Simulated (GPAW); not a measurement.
# Monolayer ZrBrN: surface electronic structure, part 3 of 5

Aim: the bands that angle-resolved photoemission would see on monolayer ZrBrN, and the vacuum level.

GPAW 26.7.0; DFT, PBEsol, PAW datasets of GPAW, plane waves, scalar-relativistic.

So far, gap on the k-mesh (eV): step 2 (the crystal that the slab is cut from) 1.51.

**4. Layer-resolved bands, DOS and potential**

The main run: bands along the zone's path, the DOS and the planar potential.

run.py reads:

```python
import json
import numpy as np
from ase import Atoms
from ase.parallel import paropen
from gpaw import GPAW, PW, FermiDirac, Mixer, MixerDif, setup_paths

setup_paths.insert(0, '.')
atoms = Atoms(['Br', 'Zr', 'N', 'N', 'Zr', 'Br'],
              cell=[[3.478302, -0.0, 0.0], [0.0, 3.961795, 0.0], [0.0, 0.0, 21.0907]],
              scaled_positions=[[0.5, 0.5, 0.643573], [-0.0, 0.5, 0.544128], [0.0, 0.0, 0.513061], [0.5, 0.5, 0.48694], [0.5, 0.0, 0.455873], [0.0, -0.0, 0.356427]],
              pbc=(True, True, True))
params = dict(mode=PW(500),
              xc='PBEsol',
              kpts={'size': (8, 8, 1), 'gamma': True},
              occupations=FermiDirac(0.02),
              nbands=-9,
              maxiter=200,
              txt='gs.txt',
              mixer=Mixer(0.05, 8, 80))
atoms.calc = calc = GPAW(**params)
atoms.get_potential_energy()
ef = calc.get_fermi_level()
nk, ns = len(calc.get_ibz_k_points()), calc.get_number_of_spins()
out = dict(free=atoms.get_potential_energy(force_consistent=True), ef=ef, nel=calc.get_number_of_electrons(), cell=atoms.cell[:], frac=atoms.get_scaled_positions(wrap=False),
           eig=[[calc.get_eigenvalues(k, s) for k in range(nk)] for s in range(ns)], forces=atoms.get_forces(apply_constraint=False))
out['v'] = calc.get_electrostatic_potential().mean(axis=(0, 1))
out['site_potential'] = calc.get_atomic_electrostatic_potentials()
dos = calc.dos(shift_fermi_level=False)
e = ef + np.arange(-30, 12, 0.05)
out['e'], out['dos'] = e - ef, dos.raw_dos(e, width=0.12)
kpts = [[0.5, 0.0, 0.0], [0.458333, 0.0, 0.0], [0.416667, 0.0, 0.0], [0.375, 0.0, 0.0], ..., [0.5, 0.041667, 0.0]]  # list cut here
bands = calc.fixed_density(kpts=kpts, symmetry='off', txt='bands.txt', convergence={'bands': -2})
out['band_e'] = [[bands.get_eigenvalues(k, s) for k in range(len(kpts))] for s in range(ns)]
bands.write('bands.gpw', mode='all')
with paropen('out.json', 'w') as f:
    json.dump(out, f, default=lambda a: a.tolist())
```

Launch:

```bash
$ gpaw-setup -f PBEsol Br > setup.log
$ gpaw-setup -f PBEsol Zr > setup.log
$ gpaw-setup -f PBEsol N > setup.log
$ OMP_NUM_THREADS=1 mpirun -n 4 gpaw python run.py > run.log
```

Log:

```text
__  _  _
 | _ |_)|_||  |
 |__||  | ||/\| - 26.7.0

units:  Angstrom and eV
cores:  4
OpenMP: True

Versions:

Paths:

Git-hashes:

OMP_NUM_THREADS: 1

Environment variables:
  GPAW_CPUPY:          False
  GPAW_DEBUG:          False
  GPAW_MPI_BACKEND:    cgpaw
  GPAW_MPI_OPTIONS:    None
  GPAW_NO_C_EXTENSION: False
  GPAW_NO_GPU_MPI:     False
  GPAW_TRACE:          False
  GPAW_USE_GPUS:       False

Input parameters:
  mode=PW(ecut=500.0),
  kpts=MonkhorstPack(size=(8, 8, 1), gamma=True),
  maxiter=200,
  mixer=Pulay(name='pulay', nmaxold=8, beta=0.05, weight=80, sigma=0.015, g_ss=None),
  nbands=-9,
  occupations=Occupations(name='fermi-dirac', width=0.02, fixmagmom=False),
  xc=XC(name='PBEsol')

Diagonalizing LCAO Hamiltonian
Converting LCAO to pw mode
   .--------.
  /|        |
 * |        |
 | |        |
 | |        |
 | |        |
 | |        |
 | |        |
 | |        |
 | |        |
 | |   Br   |
 | |        |
 | |        |
 |Zr        |
 | |   N    |
 N |        |
 | |  Zr    |
 | |        |
 | |        |
 Br|        |
 | |        |
 | |        |
 | |        |
 | |        |
 | |        |
 | |        |
 | .--------.
 |/        /
 *--------*

Atoms  # Å, Bohr magnetons
|   | symbol |        x |        y |         z |    initial magnetic moments |
|---|--------|----------|----------|-----------|-----------------------------|
| 0 |     Br | 1.739151 | 1.980897 | 13.573405 | ( 0.0000,  0.0000,  0.0000) |
| 1 |     Zr | 0.000000 | 1.980897 | 11.476040 | ( 0.0000,  0.0000,  0.0000) |
| 2 |      N | 0.000000 | 0.000000 | 10.820816 | ( 0.0000,  0.0000,  0.0000) |
| 3 |      N | 1.739151 | 1.980897 | 10.269905 | ( 0.0000,  0.0000,  0.0000) |
| 4 |     Zr | 1.739151 | 0.000000 |  9.614681 | ( 0.0000,  0.0000,  0.0000) |
| 5 |     Br | 0.000000 | 0.000000 |  7.517295 | ( 0.0000,  0.0000,  0.0000) |

Unit cell  # Å
| periodic |        x |         y |         z |   lengths |    angles |
|----------|----------|-----------|-----------|-----------|-----------|
|      yes | 3.478302 | -0.000000 |  0.000000 |  3.478302 | 90.000000 |
|      yes | 0.000000 |  3.961795 |  0.000000 |  3.961795 | 90.000000 |
|      yes | 0.000000 |  0.000000 | 21.090700 | 21.090700 | 90.000000 |

Number of symmetries: 4
Symmetry operations  # r_c * U_cc + t_c -> r_c
|   | kind |            matrix            |
|---|------|------------------------------|
| 0 |  E   |  1, 0, 0,  0, 1, 0,  0, 0, 1 |
| 1 |  σ   |  1, 0, 0,  0,-1, 0,  0, 0, 1 |
| 2 |  σ   | -1, 0, 0,  0, 1, 0,  0, 0, 1 |
| 3 |  C2  | -1, 0, 0,  0,-1, 0,  0, 0, 1 |

BZ-sampling:
  Number of BZ points: 64
  Number of IBZ points: 25

  Monkhorst-Pack size: [8, 8, 1]
  Monkhorst-Pack shift: [0.0625, 0.0625, 0.0]

K-points  # in reciprocal-cell coordinates
|     |                                coordinates |     weight |
|-----|--------------------------------------------|------------|
|   0 | (  0.00000000,   0.00000000,   0.00000000) | 0.01562500 |
|   1 | (  0.00000000,   0.12500000,   0.00000000) | 0.03125000 |
|   2 | (  0.00000000,   0.25000000,   0.00000000) | 0.03125000 |
|   3 | (  0.00000000,   0.37500000,   0.00000000) | 0.03125000 |
|   4 | (  0.00000000,   0.50000000,   0.00000000) | 0.01562500 |
|   5 | (  0.12500000,   0.00000000,   0.00000000) | 0.03125000 |
|   6 | (  0.12500000,   0.12500000,   0.00000000) | 0.06250000 |
|   7 | (  0.12500000,   0.25000000,   0.00000000) | 0.06250000 |
|   8 | (  0.12500000,   0.37500000,   0.00000000) | 0.06250000 |
|   9 | (  0.12500000,   0.50000000,   0.00000000) | 0.03125000 |
| ... |                                            |            |
|  24 | (  0.50000000,   0.50000000,   0.00000000) | 0.01562500 |

Plane wave coefficients: 7427
Cutoff: 500.0 eV

Spin-components: 1 (collinear spins)
Bands:           33
Projectors:      32
Spin-degeneracy: 2
Datatype:        complex128

  Storage: CPU
  Wave functions: 98_036_400 bytes (24_509_100 per core)
  Projectors: 92_094_800 bytes (23_023_700 per core)

Parallelization:
  kpt:    4
  domain: 1
  band:   1

Density:
  Valence electrons: 48.0
  Components: 1
  Grid points: [ 18  21 112]
  Charge: 0.0  # |e|

Potential:
  Grid points: [ 18  21 112]

species:
  Br:
    name:    Bromine
    Z:       35.0
    valence: 7
    core:    28
    charge:  0.0  # [|e|]
    compensation charges:
      type: gauss
      rc: 0.35  # [Å]
      lmax: 2
    cutoffs:
      filter: 1.98  # [Å]
      core: 2.38  # [Å]
    projectors
    | kind |    occ | energy [eV] | rcut [Å] |
    |------|--------|-------------|----------|
    |   4s |  2.000 |     -20.120 |    1.111 |
    |   4p |  5.000 |      -7.856 |    1.111 |
    |    s |        |       7.091 |    1.111 |
    |    p |        |      19.355 |    1.111 |
    |    d |        |       0.000 |    1.111 |

    Using partial waves for Br as LCAO basis

  Zr:
    name:    Zirconium
    Z:       40.0
    valence: 12
    core:    28
    charge:  0.0  # [|e|]
    compensation charges:
      type: gauss
      rc: 0.40  # [Å]
      lmax: 2
    cutoffs:
      filter: 2.39  # [Å]
      core: 1.59  # [Å]
    projectors
    | kind |    occ | energy [eV] | rcut [Å] |
    |------|--------|-------------|----------|
    |   4s |  2.000 |     -54.429 |    1.323 |
    |   5s |  2.000 |      -4.463 |    1.323 |
    |   4p |  6.000 |     -32.434 |    1.334 |
    |   5p |  0.000 |      -1.454 |    1.334 |
    |   4d |  2.000 |      -3.613 |    1.244 |
    |    d |        |      23.598 |    1.244 |

    Using partial waves for Zr as LCAO basis

  N:
    name:    Nitrogen
    Z:       7.0
    valence: 5
    core:    2
    charge:  0.0  # [|e|]
    compensation charges:
      type: gauss
      rc: 0.18  # [Å]
      lmax: 2
    cutoffs:
      filter: 1.11  # [Å]
      core: 0.96  # [Å]
    projectors
    | kind |    occ | energy [eV] | rcut [Å] |
    |------|--------|-------------|----------|
    |   2s |  2.000 |     -18.455 |    0.603 |
    |   2p |  3.000 |      -7.035 |    0.529 |
    |    s |        |       8.756 |    0.603 |
    |    p |        |      20.177 |    0.529 |
    |    d |        |       0.000 |    0.577 |

    Using partial waves for N as LCAO basis

Reference energy: -340338.355068  # eV

eigensolver:
  PPCG
  Converge bands: occupied
  niter=2

density mixing:
  Pulay-Mixer
  Linear mixing parameters: 0.05
  Old densities: 8
  Fourier metric: weight=80, sigma=0.015

occupation numbers:
  Fermi-Dirac:
    width: 0.0200  # eV

poisson solver:
  ecut: 4000.0  # eV

xc functional:
  name: PBEsol with 2 nearest neighbor stencil

Initialization done in: 2.071 s

convergence criteria:
- Maximum [total energy] change in last 3 cyles: 0.0005 eV / valence electron
- Maximum integral of absolute [dens]ity change: 0.0001 electrons / valence electron
- Maximum integral of absolute [eigenst]ate change: 4e-08 eV^2 / valence electron
maximum number of iterations: 200

SCF iterations
|iter     |     time |      energy | eigst |  dens |
|---------|----------|-------------|-------|-------|
|iter:   1|       0s |  -52.466269 | +0.28 |       |
|iter:   2|       4s |  -50.363133 | -0.97 | -0.90 |
|iter:   3|       7s |  -46.007828 | -0.14 | -0.96 |
|iter:   4|      10s |  -46.043318 | -1.26 | -1.33 |
|iter:   5|      13s |  -45.855463 | -1.75 | -1.35 |
|iter:   6|      16s |  -45.832916 | -2.20 | -1.56 |
|iter:   7|      19s |  -45.812468 | -2.27 | -1.64 |
|iter:   8|      22s |  -45.814699c| -3.21 | -2.33 |
|iter:   9|      25s |  -45.812223c| -3.52 | -2.41 |
|iter:  10|      28s |  -45.812032c| -4.67 | -2.93 |
|iter:  11|      31s |  -45.811875c| -4.97 | -3.05 |
|iter:  12|      34s |  -45.811842c| -4.98 | -3.26 |
|iter:  13|      38s |  -45.811843c| -6.23 | -3.72 |
|iter:  14|      41s |  -45.811841c| -6.20 | -3.87 |
|iter:  15|      44s |  -45.811842c| -6.73 | -4.03c|
|iter:  16|      47s |  -45.811842c| -7.72c| -4.42c|

Converged in 16 steps
SCF loop duration: 49.351 s (3.084 s/step)
Energy contributions relative to reference atoms: (reference = -340338.355068)

Energy contributions:
  Kinetic:          44.484291
  Coulomb:         -47.103174
  Zero:              0.303155
  External:          0.000000
  Xc:              -43.496114
  Entropy:          -0.000000
  Spinorbit:         0.000000
  ----------------------------
  Free energy:     -45.811842
  Extrapolated:    -45.811842

dipole moment: (-35.197719, -40.090287, -0.000029)  # |e|*Ang

Fermi level: -0.815
Eigenvalues  # (at kpt = [0.000, 0.000, 0.000])
| band index |      eig [eV] | occ [0-2] |
|------------|---------------|-----------|
|          0 |       -49.762 |     2.000 |
|        ... |               |           |
|         16 |        -3.996 |     2.000 |
|         17 |        -3.918 |     2.000 |
|         18 |        -3.797 |     2.000 |
|         19 |        -3.306 |     2.000 |
|         20 |        -3.113 |     2.000 |
|         21 |        -2.631 |     2.000 |
|         22 |        -2.103 |     2.000 |
|         23 |        -1.660 |     2.000 |
|         24 |         0.388 |     0.000 |
|         25 |         1.365 |     0.000 |
|         26 |         1.554 |     0.000 |
|         27 |         2.749 |     0.000 |
|         28 |         2.895 |     0.000 |
|         29 |         3.327 |     0.000 |
|         30 |         3.834 |     0.000 |
|         31 |         4.201 |     0.000 |
|         32 |         5.183 |     0.000 |

Gap: 2.047 eV
Transition (v -> c):
  (s=0, k=0, n=23, [0.00, 0.00, 0.00]) -> (s=0, k=0, n=24, [0.00, 0.00, 0.00])
No difference between direct/indirect transitions

Forces  # eV/Ang
|       x |       y |        z |
|---------|---------|----------|
| 0.00000 | 0.00000 |  0.00517 |  # Br   0
| 0.00000 | 0.00000 | -0.00970 |  # Zr   1
| 0.00000 | 0.00000 | -0.02308 |  # N    2
| 0.00000 | 0.00000 |  0.02336 |  # N    3
| 0.00000 | 0.00000 |  0.00964 |  # Zr   4
| 0.00000 | 0.00000 | -0.00476 |  # Br   5

Force computation time: 0.359  # s

timing:  # [seconds]
  Total:  232.325  # ━━━━━━━━━━━━━━━━━━━━━━━━━━━━━━━━━━━━━━━━━━━━━━━━━━━━━━━━
  Init:     1.639  # ╸
  SCF:     49.351  # ━━━━━━━━━━━━
  Forces:   0.360  #

Max RSS: 396.633  # MiB
```

Elapsed: 3.9 min, on 4 MPI ranks of Arm Neoverse V1, shared host; 16 min of CPU time.

Numbers from this step:

| Property | Result |
| --- | --- |
| Fermi energy | -0.8153 eV |
| ionisation potential, upper face | 6.209 eV |
| upper vacuum level less the lowest empty level (Kohn–Sham affinity) | 4.162 eV |
| ionisation potential, lower face | 6.209 eV |

A(k,E), total over k along the path and E. Zero: valence-band maximum.

Ten even steps from '_' (0.0 eV⁻¹) to '@' (7.8 eV⁻¹), each cell a mean:
```
__________..----==::::--::......------------------::__::::__
..::::::::::......::::..--++==--..________________::++++....
##++----==--::__..::--++--::::--==----::--==--====****++**##
__..::::::__::----::--------::::::--========--====::________
__________....__....______..::::........____________________
______________....__________________________________________
____________________________________________________________
____________________________________________________________
____________________________________________________________
__________..::::::::::______________________________..______
--==------::::::::--==++==------________________------====--
++======----==--::......::......==............--....--====++
______::==**==----====--::--======**++**####**====--..______
__..----==--==++++++++==--..____::==++..--++**++--::....____
##++::--::__________..--++**++==--::==@@**--::--******++**##
++**%%++::............::--++####****++::--======--==++****++
--==--==**++++++++++====----====**==..____________....------
__________::......____......______..----::..__..::----..____
______________..........________________..------..__________
____________________________________________________________
____________________________________________________________
____________________________________________________________
```
Columns: k along the path (Å⁻¹) from 0 to 3.39 (not evenly spaced); rows upwards: E (eV) from -6.86 to 4.82.

A(k,E), top over k along the path and E. Zero: valence-band maximum.

Ten even steps from '_' (0.01 eV⁻¹) to '@' (2.67 eV⁻¹), each cell a mean:
```
____________::----....::..______::::::::::::::::::..__....__
__..........______....__..--::::__________________..----..__
--::..::::::..__....::--::..::::::::::::::........--==::----
____....____..::::::::::::::....::::--------------::________
__________________________........__________________________
____________________________________________________________
____________________________________________________________
____________________________________________________________
____________________________________________________________
______________....__________________________________________
------::::....::--==============______________________..::--
----====--==++==--............::++......______..__..==++==--
______..--##++====++++--::----====**==++========++==..______
__..::::==--==++++++++==--..____::++**..::++**++--::......__
**==::==::__________..--++**++++::..==@@**==----==++++++++**
::--**==..____________......::::--====--++++++====------::::
====::..::::................::::--..______________....::====
__________..________________________....________....::..____
__________________________________________......____________
____________________________________________________________
____________________________________________________________
____________________________________________________________
```
Columns: k along the path (Å⁻¹) from 0 to 3.39 (not evenly spaced); rows upwards: E (eV) from -6.86 to 4.82.

A(k,E), middle over k along the path and E. Zero: valence-band maximum.

Values in eV⁻¹, 12 rows by 16 columns, each cell a mean:
```
0.5 0.5 0.7 0.8 1.0 1.0 1.1 1.5 1.2 1.0 0.9 0.9 1.0 1.2 1.4 0.5
2.0 1.9 1.3 0.9 0.8 1.2 1.5 0.9 1.1 1.1 1.2 1.6 1.8 2.1 1.9 2.3
0.1 0.1 0.6 0.8 0.9 0.7 0.5 0.8 0.8 0.8 0.8 0.5 0.3 0.1 0.1 0.1
0.0 0.0 0.0 0.1 0.1 0.0 0.0 0.0 0.0 0.0 0.0 0.0 0.0 0.0 0.0 0.0
0.0 0.0 0.0 0.2 0.5 0.1 0.0 0.0 0.0 0.0 0.0 0.0 0.0 0.1 0.1 0.0
0.6 0.7 0.8 1.1 0.8 1.1 0.6 0.2 0.1 0.0 0.1 0.1 0.3 1.6 1.7 0.9
1.2 0.9 1.0 0.4 0.3 0.3 0.7 0.7 0.8 1.0 1.7 2.1 1.7 0.3 0.2 1.0
0.9 1.2 0.7 0.8 0.9 1.0 1.0 0.6 0.5 0.9 1.3 1.3 1.4 0.9 0.4 0.5
2.4 2.3 1.9 1.8 1.9 2.0 2.2 3.2 3.6 2.0 0.7 0.3 0.4 1.2 2.4 2.7
0.4 0.2 0.8 1.0 1.0 0.9 0.9 0.6 0.4 1.4 1.6 1.2 1.2 1.3 0.8 0.4
0.0 0.0 0.0 0.1 0.1 0.2 0.1 0.0 0.0 0.1 0.1 0.4 0.3 0.1 0.0 0.0
0.0 0.0 0.0 0.0 0.0 0.0 0.0 0.0 0.0 0.0 0.0 0.0 0.0 0.0 0.0 0.0
```
Columns: k along the path (Å⁻¹) from 0 to 3.39 (not evenly spaced); rows upwards: E (eV) from -6.86 to 4.82.

(Part 3 of 5 ends here.)

[Logs are printed without paths, hosts, clocks, repeated set-up lines and the standing remarks that a program may print on its own settings, such as how far it seeks lower states.]

[Hosts, paths, dates, database ids (printed as entryN), source tags and the programs' standing remarks are cut or masked in the printed files.]

[Maps of the electrostatic potential energy from the unnamed code leave out the sawtooth potential of an applied field or a dipole correction, so their vacuum need not be flat; work functions include it.]
